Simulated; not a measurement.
# SiO2 (P3_221): H_i (8-fold void), q = +1, part 3 of 3

One charge state (+1) of a hydrogen interstitial in SiO2 (P3_221), run in a cell of 72 host atoms with 1 H put in.

Plane-wave PAW DFT, PBEsol, HSE06 and PBE0; relaxation and single points of a defect supercell at fixed charge in a uniform background.

So far. Step 4 (Levels and charges at this geometry): Under HSE06 at the zone centre alone, the highest filled state is spread over 23 of 73 atoms, and the lowest empty one, 7.59 eV above it, is spread over 63 of 73 atoms.

## (5) Single point

Level of this step: plane-wave PAW DFT, HSE06; single point of a supercell at fixed charge in a uniform background; PAW set soft_1.

The energy is taken again at one point at (¼, ¼, ¼), on the same structure.

The sampling is now one point at (¼, ¼, ¼).

Contents of qp1.hybq/input.yaml:

```yaml
crystal:
  checkpoint: "../qp1.hrelax.run"
  host: checkpoint
total_charge: 1
basis:
  ecutwfc: 420
  xc_grid: 2
hamiltonian:
  xc: hse06
  pseudopotentials: { kind: paw, paw: { folder: soft_1 } }
kpoints:
  mp_grid: { grid: [1, 1, 1], shift: [0.25, 0.25, 0.25] }
scf:
  occupations: { method: fixed }
  max_iter: 60
output:
  forces: true
  charged_corrections:
    epsilon: [2.49, 2.49, 2.52]
    static_epsilon: [4.63, 4.63, 4.85]
    defect_position: [1.0, 0.17373, 0.416667]
  eigenvalues: true
checkpoint:
  read: "../qp1.hrelax.run"
  write: "../qp1.hybq.run"
  compress: false
  write_wavefunctions: false
  write_every: 100000
```

On the command line:

```sh
$ dft run input.yaml --threads 8 --pin off --max-ram 18841MiB --backend cpu --events-out ev --progress --plain --runs-dir out
```

Numbers of over 12 decimals in the logs are rounded to 6 here.

The program printed:

```text
[...]
Warning: kpoints.mp_grid.shift: disabling space-group detection — at a shift other than 0 and half a step a hybrid functional's run that is held to the crystal's symmetry can end above its lowest state, and by default nothing tells of it, so the full k-mesh [...]
[...]
Crystal: 73 atoms, lattice volume = 923.038 Å³
Basis set: ecut = 420 eV, 18049 PW (Γ), exchange–correlation on 144×144×150 points (8 copies of the dense FFT grid, shifted against one another)
Bands: 265, of which v1, the nominal top of the filled ones, is band 192 counted from 1 (191 counted from 0)
Symmetry: 1 space group operations
k-points: 1
[...]
SCF iter   4: F=-42597.865646 eV  HF=-42597.865836 eV  |F-HF|=1.89e-4  |Δ(HF+E_count)|=   2.31e-3  Δρ=2.25e-4  dr2=3.41e-4  ethr=7.34e-8  ⟨swp⟩=5.0  Hψ=1519  notcnv=0
eigensolver tolerance schedule calibrated: the retry pair's looser diagonalisation under-reported the residual by θ = 0.17 (0.11/decade); [...]
[...]
E sigma→0 (E₀):  -42606.481801 eV
Fermi energy:    1.038862 eV
[...]
--- Forces (eV/Å), atoms counted from 1 ---
  atom   1  Si    -0.00659991    -0.00625673     0.00276222
  atom   2  Si     0.00299848     0.00048587     0.00501846
  [... 1 atom left out ...]
  atom   4  O      0.00974497    -0.01491629    -0.00661206
  [... 2 atoms left out ...]
  atom   7  O      0.00543772     0.01020367    -0.00145135
  [... 3 atoms left out ...]
  atom  11  Si    -0.00571256     0.00030721    -0.00475719
  [... 3 atoms left out ...]
  atom  15  O     -0.00822885     0.00774519     0.00547142
  [... 23 atoms left out ...]
  atom  39  Si     0.02526303    -0.00353875     0.01323285
  [... 3 atoms left out ...]
  atom  43  O      0.00242039     0.00239214    -0.00233031
  [... 1 atom left out ...]
  atom  45  O     -0.01224882    -0.00062573    -0.00180855
  [... 7 atoms left out ...]
  atom  53  O      0.00704442    -0.00582719     0.00505477
  [... 5 atoms left out ...]
  atom  59  O     -0.02113783    -0.02133643    -0.00495376
  [... 13 atoms left out ...]
  atom  73  H      0.00844257     0.00285224     0.00082138
  max |Σ_I F_I| component: 3.71e-4 eV/Å
[...]
--- Band table (eV) ---
[...]
[key lines of the parts left out:]
Free energy (F): -42606.481801 eV
```

It took 2.2 min on 8 threads of Arm Neoverse V2, shared host; peak memory 2.8 GiB; 17 min of CPU time.

Under HSE06 at one point at (¼, ¼, ¼) the largest force component on this structure is 0.03 eV/Å. Filled and empty levels lie 8.39 eV apart.

## (6) Single point, PBE0

PBE0 on the same structure is run to see how far the result rests on the functional; the sampling changes too, to the zone centre alone, so differences hold both changes.

The sampling is now the zone centre alone.

qp1.hyb2/input.yaml, as its differences from qp1.hybq/input.yaml of step 5:

```diff
@@ -8,6 +8,6 @@
 hamiltonian:
-  xc: hse06
+  xc: pbe0
   pseudopotentials: { kind: paw, paw: { folder: soft_1 } }
 kpoints:
-  mp_grid: { grid: [1, 1, 1], shift: [0.25, 0.25, 0.25] }
+  mp_grid: { grid: [1, 1, 1] }
 scf:
@@ -24,3 +24,3 @@
   read: "../qp1.hrelax.run"
-  write: "../qp1.hybq.run"
+  write: "../qp1.hyb2.run"
   compress: false
```

The program printed:

```text
[...]
Warning: checkpoint.read: hamiltonian.xc differs: saved hse06, current pbe0; the SCF iterates under this deck's functional from the saved state
Warning: checkpoint.read: where the exact-exchange loop starts from the saved orbitals it accepts no state on its first cycle, because this run solves another Hamiltonian than the state is shown to have been converged in: a small first step does not show that [...]
[...]
Crystal: 73 atoms, lattice volume = 923.038 Å³
Basis set: ecut = 420 eV, 18049 PW (Γ), exchange–correlation on 144×144×150 points (8 copies of the dense FFT grid, shifted against one another)
Bands: 265, of which v1, the nominal top of the filled ones, is band 192 counted from 1 (191 counted from 0)
Symmetry: 1 space group operations
[...]
k-points: 1
[...]
Frozen-core exchange: fock
[...]
E sigma→0 (E₀):  -42614.882110 eV
Fermi energy:    0.667840 eV
[...]
--- Forces (eV/Å), atoms counted from 1 ---
  atom   1  Si    -0.00709637    -0.00888563     0.00319559
  atom   2  Si     0.00212304    -0.00006595     0.00564533
  [... 1 atom left out ...]
  atom   4  O      0.00743865    -0.00406087    -0.00638474
  [... 2 atoms left out ...]
  atom   7  O      0.00655660     0.00898981     0.00182449
  [... 3 atoms left out ...]
  atom  11  Si    -0.00460975     0.00164378    -0.00202948
  [... 3 atoms left out ...]
  atom  15  O     -0.01141993     0.00379688    -0.00196710
  [... 23 atoms left out ...]
  atom  39  Si     0.01878258    -0.00827232     0.00802169
  [... 3 atoms left out ...]
  atom  43  O      0.00530282     0.00032515     0.00400920
  [... 1 atom left out ...]
  atom  45  O     -0.00235592     0.00092461     0.00247126
  [... 7 atoms left out ...]
  atom  53  O      0.00132326    -0.00554207     0.00606216
  [... 5 atoms left out ...]
  atom  59  O     -0.01843365    -0.02183273    -0.00754142
  [... 13 atoms left out ...]
  atom  73  H      0.00787272     0.00271450     0.00116404
  max |Σ_I F_I| component: 4.75e-4 eV/Å
[...]
--- Band table (eV) ---
[...]
[key lines of the parts left out:]
Free energy (F): -42614.882110 eV
```

The job ended after 49 s (8 threads; peak memory 2.2 GiB; 6 min of CPU time).

Under PBE0 at the zone centre alone the largest force component on this structure is 0.02 eV/Å. Filled and empty levels lie 8.36 eV apart, against 7.59 eV under HSE06 at the same k-points.

## (7) Results

```yaml
charge: +1
total_moment: none, the run has no spin polarisation
energy_gained_in_the_first_finished_relaxation_of_this_state_as_set_up: 6.99 eV, from the start as set up
largest_displacement_from_the_places_given_at_the_start_hse06: 1.58 Å, counted against the far atoms
neighbours_of_h73_hse06: O 1.00, O 1.84, Si 2.31, Si 2.33, O 2.51, O 2.59 Å
highest_filled_state_at_the_first_k_point: spread over 23 of 73 atoms
lowest_empty_state_at_the_first_k_point: 7.59 eV above it, spread over 63 of 73 atoms
```

In words: At charge +1 the cell relaxes by 6.99 eV from its start (a figure that depends in part on that start) in its first finished relaxation; after the last one (HSE06) atoms stand up to 1.58 Å from the places given at the start; at the first k-point the highest filled state is spread over 23 of 73 atoms and the lowest empty one lies 7.59 eV above it. The energy fell by 6.993 eV from the randomly displaced start; against the sites as typed, H73 ends farthest off, by 1.51 Å, once the mean shift is taken out. H73 ends 1.51 Å from where it was put, so the defect's name tells the start alone. Atoms in the farther half of the cell moved by 0.11 Å (median): the host may distort by itself, the coarse k-points may move its atoms, or the cell is too small for the defect's strain, so these moves and energies may not be those of an isolated defect. Under HSE06, from the first step to the last the energy fell by 0.215 eV, and the largest move was 0.11 Å (H73). Keep in mind: sampling at the zone centre alone can move energies of charged and open-shell states by tenths of an eV or more in cells of this size; the structures are those of HSE06.

[Logs are printed without paths, hosts, clocks, repeated set-up lines and the standing remarks that a program may print on its own settings, such as how far it seeks lower states.]

[Hosts, paths, dates, database ids (printed as entryN), source tags and the programs' standing remarks are cut or masked in the printed files.]

[A defect's name tells the site on which it was built; relaxed atoms can leave that site.]

[For some hosts the program warned that the k-mesh of the response run may be too coarse for force constants and the static dielectric constant; such warnings are not shown here.]
